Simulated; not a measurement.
# Charge state +2 of P_i (4-fold void) in ZnP2O6 (C2/c), part 2 of 2

Wanted: the geometry of P_i (4-fold void) at charge +2 in ZnP2O6 (C2/c), and the states that it brings. We take a cell of 72 host atoms with 1 P put in.

Plane-wave PAW DFT, PBEsol; relaxation and single points of a defect supercell at fixed charge in a uniform background.

So far. Step 2 (Relaxation, PBEsol): Among the atoms that came to bonding distance: O37–P73 1.77 Å (from 2.29); O47–P73 1.74 Å (from 2.57).

### 3. Levels and charges at this geometry

Level of this step: plane-wave PAW DFT, PBEsol; single point of a charged defect supercell on the structure relaxed with PBEsol.

The relaxed structure is kept and the sampling changed to a 2×2×2 shifted mesh. This run also reports how far each state near the gap is spread, and the spin density at the nuclei.

The sampling is now a 2×2×2 shifted mesh.

The input, qp2_M1.point/input.yaml:

```yaml
crystal:
  checkpoint: "../qp2_M1.relax.run"
  host: checkpoint
total_charge: 2
basis:
  ecutwfc: 420
  xc_grid: 2
hamiltonian:
  xc: pbesol
kpoints:
  mp_grid: { grid: [2, 2, 2], shift: [0.5, 0.5, 0.5] }
magnetization:
  spin_polarized: true
  initial_magnetization: 1
  spin_locking: { lock_magnetization: hard }
scf:
  occupations: { method: fermi_dirac, width: 0.01 }
  max_iter: 60
output:
  forces: true
  eigenvalues: true
  charged_corrections:
    epsilon: [2.92, 3.0, 2.95]
    static_epsilon: [[6.07, 0.0, -0.33], [0.0, 7.97, 0.0], [-0.33, 0.0, 7.91]]
    defect_position: [0.968488, 0.281512, 0.218488]
  eigenstates: { localisation: true }
  populations: true
  efg: {}
checkpoint:
  read: "../qp2_M1.relax.run"
  write: "../qp2_M1.point.run"
  compress: false
  write_wavefunctions: false
  write_every: 100000
```

On the command line:

```sh
dft run input.yaml --threads 4 --pin off --max-ram 7536MiB --backend cpu --events-out ev --progress --plain --runs-dir out
```

Numbers of over 12 decimals in the logs are rounded to 6 here.

The program printed:

```text
[...]
crystal.checkpoint: the structure is that of <dir>, a `relax` run, at its step 19: its result, under pbesol at a charge of 2 e; 73 atoms read, 0 with a starting moment; crystal.structure_sha256 for this input is
[...]
Crystal: 73 atoms, lattice volume = 823.122 Å³
Basis set: ecut = 420 eV, 16069 PW (Γ), exchange–correlation on 144×128×180 points (8 copies of the dense FFT grid, shifted against one another)
Bands: 307, of which v1, the nominal top of the filled ones, is band 234 counted from 1 (233 counted from 0)
Symmetry: 1 space group operations
[...]
k-points: 4 of 8 (time reversal used)
[...]
Starting moments: Σ|m| = 1 μB on 73 of 73 sites; this step starts from the density that it was given
[...]
SCF iter   6: F=-65786.620673 eV  HF=-65786.620673 eV  |F-HF|=1.82e-9  |Δ(HF+E_count)|=   2.11e-8  Δρ=5.89e-7 (↑5.81e-7 ↓5.89e-7)  dr2=1.09e-8  dr2_m=5.45e-11  M=1.000 μB ∫|m|=1.068 μB  ethr=1.77e-11  ⟨swp⟩=3.6  Hψ=5813  notcnv=0
SCF 1 converged in 6 iterations: F = -65786.620673 eV  dr2 = 1.09e-8
[...]
SCF converged after 6 iterations
Stability checked in part: among states of this total moment the steps that led to this state did not find it unstable. No probe was made; neither looks for a lower state of another moment (fixed_total_moment; see scf.lower_state_search)
Magnetization: 1.0000 μB (234.0000 up, 233.0000 down)
Absolute magnetization: 1.0711 μB (∫|ρ↑−ρ↓|, with the PAW one-centre terms)
[...]
Per-site moments (μB) at R_I (Å): [(0.000707352, 0.792839), (-5.2515082204671575e-6, 0.819621), (2.690579279828808e-5, 0.825760), [... 70 left out ...]
Free energy (F): -65786.620673 eV
[...]
Internal energy: -65786.620673 eV  (E = F + TS)
E sigma→0 (E₀):  -65786.620673 eV
Fermi energy:    7.506555 (↑ 8.248319, ↓ 6.397794) eV
[...]
--- Forces (eV/Å), atoms counted from 1 ---
  atom   1  Zn    -0.00309991    -0.00484506    -0.00088596
  atom   2  Zn    -0.00135337     0.00150708    -0.00229556
  [... 16 atoms left out ...]
  atom  19  P      0.01113060    -0.00082834    -0.00216992
  [... 1 atom left out ...]
  atom  21  P      0.01053038    -0.01272991    -0.00313338
  [... 13 atoms left out ...]
  atom  35  O     -0.00117405     0.00708932    -0.00087920
  [... 1 atom left out ...]
  atom  37  O     -0.00580813     0.01996983    -0.00333860
  [... 3 atoms left out ...]
  atom  41  O     -0.00382593     0.00162716     0.01153380
  [... 5 atoms left out ...]
  atom  47  O     -0.00320505     0.01423855     0.01293335
  [... 2 atoms left out ...]
  atom  50  O     -0.00485314     0.00034263    -0.00329539
  [... 8 atoms left out ...]
  atom  59  O      0.00573057     0.00260120    -0.00368702
  [... 3 atoms left out ...]
  atom  63  O     -0.00208969    -0.00180373     0.00209419
  [... 9 atoms left out ...]
  atom  73  P      0.00068437    -0.00475203    -0.00162177
  max |Σ_I F_I| component: 1.56e-5 eV/Å
--- PAW observables at the nuclei: V_zz in 10²¹ V/m², potentials from the cell's mean, atoms counted from 1 ---
  [... 36 lines on atoms farther from the defect left out ...]
  atom  19  P  V_zz =    -6.682364   η = 0.2921   by run symmetry: allowed
            electrostatic potential = -1489.179697 V   contact ρ = 15949.613335 e/Å³   contact ρ_s (e/Å³): all electrons +0.003292, valence +0.003180
  [... 2 lines on atoms farther from the defect left out ...]
  atom  21  P  V_zz =    -4.068760   η = 0.5177   by run symmetry: allowed
[...]
atom  35  O  V_zz =    +9.862201   η = 0.0721   by run symmetry: allowed
[...]
atom  37  O  V_zz =   +10.675194   η = 0.6561   by run symmetry: allowed
[...]
atom  41  O  V_zz =    +8.937753   η = 0.4655   by run symmetry: allowed
[...]
atom  47  O  V_zz =   +11.021692   η = 0.7061   by run symmetry: allowed
[...]
atom  50  O  V_zz =   +13.615463   η = 0.4043   by run symmetry: allowed
[...]
atom  59  O  V_zz =   +13.417149   η = 0.3343   by run symmetry: allowed
[...]
atom  63  O  V_zz =   +13.841222   η = 0.3092   by run symmetry: allowed
[...]
atom  73  P  V_zz =   -16.611488   η = 0.5837   by run symmetry: allowed
[...]
--- Charged-cell corrections in eV (Makov–Payne, q = +2.000 e, ε = [2.920, 3.000, 2.950] of the electrons, [[6.070, 0.000, -0.330], [0.000, 7.970, 0.000], [-0.330, 0.000, 7.910]] with the ions) ---
[...]
F Makov-Payne    = n/a  (the rows are of the electrons' constant alone; dft place-levels tells what screens the charge)
[...]
--- Band table (eV; the first three rows and the last of 8) ---
[...]
[... further k-points left out ...]
--- Löwdin populations: 73 sites ---
  site symbol       q [e]    m [muB]
     0     Zn     10.4750     0.0008
     1     Zn     10.4698    -0.0000
  [... 16 atoms left out ...]
    18      P      2.8251     0.0002
  [... 1 atom left out ...]
    20      P      2.8160     0.0056
  [... 13 atoms left out ...]
    34      O      6.8485     0.0017
  [... 1 atom left out ...]
    36      O      6.6876     0.0309
  [... 3 atoms left out ...]
    40      O      6.8806     0.0473
  [... 5 atoms left out ...]
    46      O      6.6981     0.0246
  [... 2 atoms left out ...]
    49      O      6.7175     0.0007
  [... 8 atoms left out ...]
    58      O      6.7045     0.0077
  [... 3 atoms left out ...]
    62      O      6.7137    -0.0003
  [... 9 atoms left out ...]
    72      P      4.1906     0.8280
  spilling = 0.015138 (of n_electrons = 467.000000)
```

Wall time 3.2 min (4 threads of Arm Neoverse V1, shared host); peak memory 5.1 GiB.

In the SCF lines HF is the Harris–Foulkes energy and dr2 the Hartree energy of the density residual, in eV; the loop may stop once dr2 is under the threshold and the program's other checks hold. Hψ counts applications of the Hamiltonian.

Under PBEsol at a 2×2×2 shifted mesh the largest force component on this structure is 0.02 eV/Å.

From eigenstates.tsv, first k-point; energies on the run's zero. The participation number counts the atoms that a state is spread over, of 73; bands count from 0.

```csv
spin,band,energy (eV),occupation,participation,largest share on,share
down,227,4.436,1.00,30.8,O25,0.10
down,228,4.480,1.00,30.7,O28,0.09
down,229,4.533,1.00,32.4,O41,0.07
down,230,4.562,1.00,34.1,O48,0.07
down,231,4.575,1.00,34.9,O38,0.08
down,232,4.653,1.00,25.8,O38,0.07
down,233,8.154,0.00,2.5,P73,0.62
down,234,9.688,0.00,53.5,P73,0.06
down,235,10.136,0.00,5.8,P73,0.39
down,236,10.631,0.00,15.1,P73,0.22
down,237,10.991,0.00,39.6,P20,0.06
up,228,4.471,1.00,34.8,O28,0.07
up,229,4.497,1.00,38.9,O70,0.06
up,230,4.555,1.00,36.5,O29,0.05
up,231,4.568,1.00,31.7,O38,0.07
up,232,4.651,1.00,25.1,O38,0.08
up,233,6.864,1.00,2.5,P73,0.61
up,234,9.620,0.00,35.7,P73,0.11
up,235,9.909,0.00,5.2,P73,0.41
up,236,10.372,0.00,11.5,P73,0.26
up,237,10.976,0.00,39.8,Zn5,0.06
up,238,11.040,0.00,43.0,Zn8,0.06
```

Under PBEsol at the first k-point of a 2×2×2 shifted mesh, the highest filled state is spin up, spread over 3 of 73 atoms, and the lowest empty one, 1.29 eV above it, is spin down, spread over 2 of 73 atoms.

Löwdin populations of the atoms near the centre, and their excess over far atoms of the same element, which can also hold differences between inequivalent host sites (the log counts sites from 0):

| atom | distance from the centre (Å) | electrons | excess |
| --- | --- | --- | --- |
| P73 | 0.60 | 4.191 | 1.372 |
| O37 | 2.08 | 6.688 | -0.137 |
| O35 | 2.27 | 6.849 | 0.024 |
| O63 | 2.27 | 6.714 | -0.111 |
| O47 | 2.28 | 6.698 | -0.126 |
| O59 | 2.55 | 6.704 | -0.120 |
| O41 | 2.74 | 6.881 | 0.056 |
| O50 | 2.75 | 6.718 | -0.107 |

The largest moments in the atoms' spheres: P73 0.21, O41 0.04, O37 0.03, O47 0.02, O55 0.01, O59 0.01 μB.

Isotropic hyperfine couplings from the contact spin densities (Fermi contact term with core polarisation, no dipolar part), the largest:

| atom | isotope | distance from the centre (Å) | contact spin density (e/Å³) | A (MHz) |
| --- | --- | --- | --- | --- |
| P21 | 31P | 2.93 | 0.334 | 89.6 |
| P73 | 31P | 0.60 | 0.305 | 81.8 |
| O41 | 17O | 2.74 | 0.677 | -60.8 |
| P15 | 31P | 3.46 | 0.211 | 56.7 |
| O37 | 17O | 2.08 | 0.213 | -19.1 |
| P9 | 31P | 3.52 | 0.0377 | 10.1 |
| O47 | 17O | 2.28 | 0.0876 | -7.9 |
| O55 | 17O | 2.96 | 0.0734 | -6.6 |
| O59 | 17O | 2.55 | 0.0444 | -4.0 |
| P11 | 31P | 3.45 | 0.0105 | 2.8 |

### 4. Summary of results

| Property | Result |
| --- | --- |
| charge | +2 |
| total moment | 1.00 μB, locked in the input |
| energy gained in the first finished relaxation of this state as set up | 5.19 eV, from the start as set up |
| largest displacement from the places given at the start | 0.60 Å |
| neighbours of P73 | O 1.74, O 1.77, O 2.52, O 2.64, O 2.69, P 2.82, O 2.86 Å |
| highest filled state at the first k-point | spin up, spread over 3 of 73 atoms |
| lowest empty state at the first k-point | 1.29 eV above it, spin down, spread over 2 of 73 atoms |
| largest contact hyperfine coupling | 90 MHz (31P, P21) |

**Reading.** At charge +2 the cell relaxes by 5.19 eV from its start (a figure that depends in part on that start) in its first finished relaxation; after the last one (PBEsol) atoms stand up to 0.60 Å from the places given at the start; at the first k-point the highest filled state is spread over 3 of 73 atoms and the lowest empty one lies 1.29 eV above it. The energy fell by 5.186 eV from the randomly displaced start; against the sites as typed, P73 ends farthest off, by 0.60 Å, once the mean shift is taken out. P73 ends 0.60 Å from where it was put, so the defect's name tells the start alone. Keep in mind: PBEsol makes the gap too small and tends to spread out bound carriers.

[Logs are printed without paths, hosts, clocks, repeated set-up lines and the standing remarks that a program may print on its own settings, such as how far it seeks lower states.]

[Hosts, paths, dates, database ids (printed as entryN), source tags and the programs' standing remarks are cut or masked in the printed files.]

[A defect's name tells the site on which it was built; relaxed atoms can leave that site.]

[For some hosts the program warned that the k-mesh of the response run may be too coarse for force constants and the static dielectric constant; such warnings are not shown here.]
